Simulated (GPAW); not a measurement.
# Optical response of BaO, part 2 of 2

Aim: the dielectric function of BaO, and the optical constants that follow from it. The cell comes from an older database entry, whose edges can differ from later determinations, mostly by under a per cent.

GPAW 26.7.0; DFT, PBE, plane-wave PAW (GPAW data sets), scalar-relativistic, RPA, optical limit.

So far. Step 2 (Ground state): There is a gap, 2.07 eV on this mesh (points off the mesh can give less), so no carriers' term is needed.

The database entry behind the starting cell differs from later determinations by our own check (about 0.7 % short), so it need not match the best structure at ambient conditions.

## Step 4: Dielectric function, RPA

Transitions between filled and empty bands, summed over the zone, give the optical response, so mesh, band count and broadening shape it.

The induced potential is part of this response.

This step: DFT, PBE, plane-wave PAW (GPAW data sets), scalar-relativistic, RPA, optical limit (GPAW 26.7.0).

df.py

```python
from gpaw.response.df import DielectricFunction

df = DielectricFunction('full.gpw', frequencies={'type': 'nonlinear', 'domega0': 0.03, 'omega2': 8},
                        ecut=60,
                        eta=0.1,
                        nbands=30,
                        txt='df.txt')
for direction in ['x']:
    df.get_dielectric_function(xc='RPA', direction=direction, filename=f'df_{direction}.csv')
```

Started as:

```console
OMP_NUM_THREADS=1 python df.py
```

Numbers of over 12 decimals in the logs are rounded to 6 here.

What it wrote:

```text
Using integrator: PointIntegrator
NonLinearFrequencyDescriptor(from 0.000 to 59.487 eV, 487 points)
Nonperiodic BCs:  [False False False]
Using integrator: PointIntegrator
NonLinearFrequencyDescriptor(from 0.000 to 59.487 eV, 487 points)
Nonperiodic BCs:  [False False False]

Calculating chi0 body with:
    Ground state adapter containing:
    Number of spins: 1
    Number of kpoints: 1331
    Number of irreducible kpoints: 56
    Number of completely occupied states: 8
    Number of partially occupied states: 8

    Linear response parametrization:
    q_c: [0.0, 0.0, 0.0]
    Number of frequency points: 487
    Planewave cutoff: 60.0
    Number of bands: 30
    Number of planewaves: 59
    Broadening (eta): 0.1

Integrating chi0 body.

Symmetries of q_c:
    Direct symmetries (Uq -> q): 48
    Indirect symmetries (TUq -> q): 0
In total 48 allowed symmetries.

56 groups of equivalent kpoints. 95.792637% reduction.

Integral kind: spectral function

Calculating chi0 optical extensions with:
    Ground state adapter containing:
    Number of spins: 1
    Number of kpoints: 1331
    Number of irreducible kpoints: 56
    Number of completely occupied states: 8
    Number of partially occupied states: 8

    Linear response parametrization:
    Number of frequency points: 487
    Planewave cutoff: 60.0
    Number of bands: 30
    Number of planewaves: 59
    Broadening (eta): 0.1
Integrating chi0 head and wings.

Symmetries of q_c:
    Direct symmetries (Uq -> q): 48
    Indirect symmetries (TUq -> q): 0
In total 48 allowed symmetries.

56 groups of equivalent kpoints. 95.792637% reduction.

Integral kind: spectral function wings
```

Run time: 7.2 s. Hardware: 1 thread of Arm Neoverse V2, shared host; peak memory 0.29 GiB.

Numbers from this step:

```
electronic dielectric constant ε∞, mean over x, y and z (by symmetry where fewer were run) : 4.067
main peak of Im epsilon, first axis                                                        : 7.597 eV
centre of weight of the strongest loss peak in the window                                  : 10.96 eV
```

The Im ε, E ∥ x has structure finer than the step of the table below, so its rows give means over 0.5 eV, whole bins alone (the curve runs from 0 to 21.9 eV). Peaks (eV: height): 6.66: 5.14, 7.61: 6.20, 8.45: 4.75, 21.75: 3.58.

Values under the direct gap are tails of Lorentzian lines. Im ε, E ∥ x against photon energy; means over each step:

```
photon energy (eV)  Im ε, E ∥ x
               0.5      0.00886
               1.0       0.0203
               1.5       0.0423
               2.0        0.198
               2.5        0.728
               3.0        0.816
               3.5        0.818
               4.0         1.12
               4.5         1.49
               5.0         1.85
               5.5         2.15
               6.0         3.14
               6.5         4.46
               7.0         4.18
               7.5         5.45
               8.0         5.17
               8.5         4.20
               9.0         3.59
               9.5         2.95
              10.0         2.15
              10.5         1.34
              11.0        0.922
              11.5        0.633
              12.0        0.995
              12.5         1.24
              13.0         1.24
              13.5         1.24
              14.0         1.16
              14.5         1.14
              15.0         1.45
              15.5         1.46
              16.0         1.41
              16.5         1.41
              17.0         1.46
              17.5         1.36
              18.0         1.21
              18.5         1.28
              19.0         1.49
              19.5         1.49
              20.0         1.42
              20.5         1.32
              21.0         1.52
              21.5         2.34
```

Table of Re ε, E ∥ x by photon energy:

```
photon energy (eV)  Re ε, E ∥ x
                 0         4.07
                 1         4.16
                 2         4.64
                 3         4.66
                 4         4.50
                 5         5.22
                 6         4.85
                 7         3.92
                 8        0.281
                 9        0.441
                10       -0.769
                11        0.255
                12         1.51
                13         1.69
                14         1.27
                15         1.46
                16         1.06
                17        0.959
                18         1.11
                19         1.15
                20        0.909
                21         1.40
```

The reflectivity at normal incidence, E ∥ x has structure finer than the step of the table below, so its rows give means over 1 eV, whole bins alone (the curve runs from 0 to 21.9 eV). Peaks (eV: height): 6.7: 24.2, 8.0: 32.1, 8.5: 28.0, 9.5: 28.6, 10.0: 31.6, 13.2: 9.09, 16.7: 9.76.

The reflectivity at normal incidence, E ∥ x by photon energy; means over each step:

```
photon energy (eV)  reflectivity at normal incidence, E ∥ x (%)
                 1                                         11.7
                 2                                         13.3
                 3                                         13.4
                 4                                         14.6
                 5                                         16.3
                 6                                         19.9
                 7                                         22.0
                 8                                         27.4
                 9                                         26.2
                10                                         26.2
                11                                         12.1
                12                                         4.54
                13                                         5.99
                14                                         5.32
                15                                         6.85
                16                                         7.04
                17                                         8.07
                18                                         6.28
                19                                         7.51
                20                                         7.69
                21                                         7.88
```

The Im ε, E ∥ x has structure finer than the step of the table below, so its rows give means over 1 eV, whole bins alone (the curve runs from 0 to 21.9 eV). Peaks (eV: height): without local fields 6.7: 5.61, 7.6: 6.71, 8.5: 5.03, 15.0: 3.29, 16.5: 3.60, 18.6: 3.23; with local fields 6.7: 5.14, 7.6: 6.20, 8.5: 4.75, 21.8: 3.58.

Values under the direct gap are tails of Lorentzian lines. Table of Im ε, E ∥ x by photon energy; means over each step:

```
photon energy (eV)  without local fields  with local fields
                 1                0.0236             0.0214
                 2                 0.271              0.246
                 3                 0.938              0.858
                 4                  1.15               1.04
                 5                  2.06               1.88
                 6                  3.53               3.18
                 7                  4.94               4.49
                 8                  5.45               5.17
                 9                  3.89               3.63
                10                  2.18               2.12
                11                 0.943              0.914
                12                  1.10               1.00
                13                  1.62               1.21
                14                  2.35               1.15
                15                  3.04               1.40
                16                  2.57               1.38
                17                  2.80               1.48
                18                  2.71               1.24
                19                  2.51               1.45
                20                  2.17               1.41
                21                  1.61               1.57
```

The loss function −Im 1/ε at q → 0, E ∥ x has structure finer than the step of the table below, so its rows give means over 0.5 eV, whole bins alone (the curve runs from 0 to 21.9 eV). Peaks (eV: height): 10.74: 1.06, 11.18: 1.09, 12.59: 0.543, 13.34: 0.482, 17.72: 0.516, 20.06: 0.511.

Values under the direct gap are tails of Lorentzian lines. Table of loss function −Im 1/ε at q → 0, E ∥ x by energy loss; means over each step:

```
energy loss (eV)  loss function −Im 1/ε at q → 0, E ∥ x
             0.5                                 5.3e-4
             1.0                                0.00117
             1.5                                0.00226
             2.0                                0.00912
             2.5                                 0.0330
             3.0                                 0.0381
             3.5                                 0.0387
             4.0                                 0.0487
             4.5                                 0.0543
             5.0                                 0.0633
             5.5                                 0.0716
             6.0                                 0.0834
             6.5                                  0.110
             7.0                                  0.135
             7.5                                  0.132
             8.0                                  0.195
             8.5                                  0.231
             9.0                                  0.278
             9.5                                  0.337
            10.0                                  0.448
            10.5                                  0.747
            11.0                                  0.996
            11.5                                  0.638
            12.0                                  0.328
            12.5                                  0.471
            13.0                                  0.344
            13.5                                  0.450
            14.0                                  0.410
            14.5                                  0.349
            15.0                                  0.350
            15.5                                  0.398
            16.0                                  0.441
            16.5                                  0.379
            17.0                                  0.461
            17.5                                  0.491
            18.0                                  0.456
            18.5                                  0.406
            19.0                                  0.411
            19.5                                  0.445
            20.0                                  0.484
            20.5                                  0.431
            21.0                                  0.351
            21.5                                  0.274
```

Optical constants at common wavelengths, from n + ik = √ε:

```
wavelength (nm)     n      k  R (%)     1/α
           1550  2.03  0.004   11.6   33 µm
           1064  2.05  0.006   11.8   14 µm
            800  2.08  0.011   12.3  6.0 µm
            532  2.20  0.090   14.1  468 nm
            405  2.16  0.221   13.9  146 nm
            365  2.10  0.211   13.0  137 nm
            193  2.34  0.901   21.8   17 nm
```

Below the direct gap, k and the depth come from the tails of the Lorentzian lines, not from transitions.

Rows near the edge hang on the gap, which this functional as a rule makes too small, and phonon-assisted absorption is left out.

## Step 5: Outcome

| Item | Value |
| --- | --- |
| electronic dielectric constant ε∞, mean over x, y and z (by symmetry where fewer were run) (RPA) | 4.07 |
| main peak of Im epsilon, first axis | 7.60 eV |
| centre of weight of the strongest loss peak in the window, first axis | 11.0 eV |

**Reading.** At this level (PBE, RPA) BaO has ε∞ = 4.07 and n = 2.03 at 1550 nm, and Im ε peaks at 7.6 eV. On the mesh the gap is 1.98 eV and the least direct gap 2.07 eV, so on this mesh the band edges lie at different points. Local fields change the static value along x from 4.47 to 4.07 (-9 %). Distinct maxima of Im ε, read by a parabola through the highest points, lie at 6.66 eV (5.1), 7.60 eV (6.2), 7.89 eV (6.2) and 8.45 eV (4.7). Excitons and phonon-assisted transitions are missing; PBE gaps are as a rule too small, which pulls the onset down and ε∞ up. Spin-orbit coupling is left out although heavy atoms are present. The sum runs over mesh points, so small or evenly spaced maxima can still be ripples of the mesh. In this version of GPAW the matrix elements of the optical limit are incomplete, which can lower ε − 1 by up to a tenth where first-row anions or d states rule, and shift it by more in d metals.

[Machine, clock and banner lines and Python warnings are left out of the logs.]

[Logs are printed without paths, hosts, clocks, repeated set-up lines and the standing remarks that a program may print on its own settings, such as how far it seeks lower states.]

[Hosts, paths, dates, database ids (printed as entryN), source tags and the programs' standing remarks are cut or masked in the printed files.]
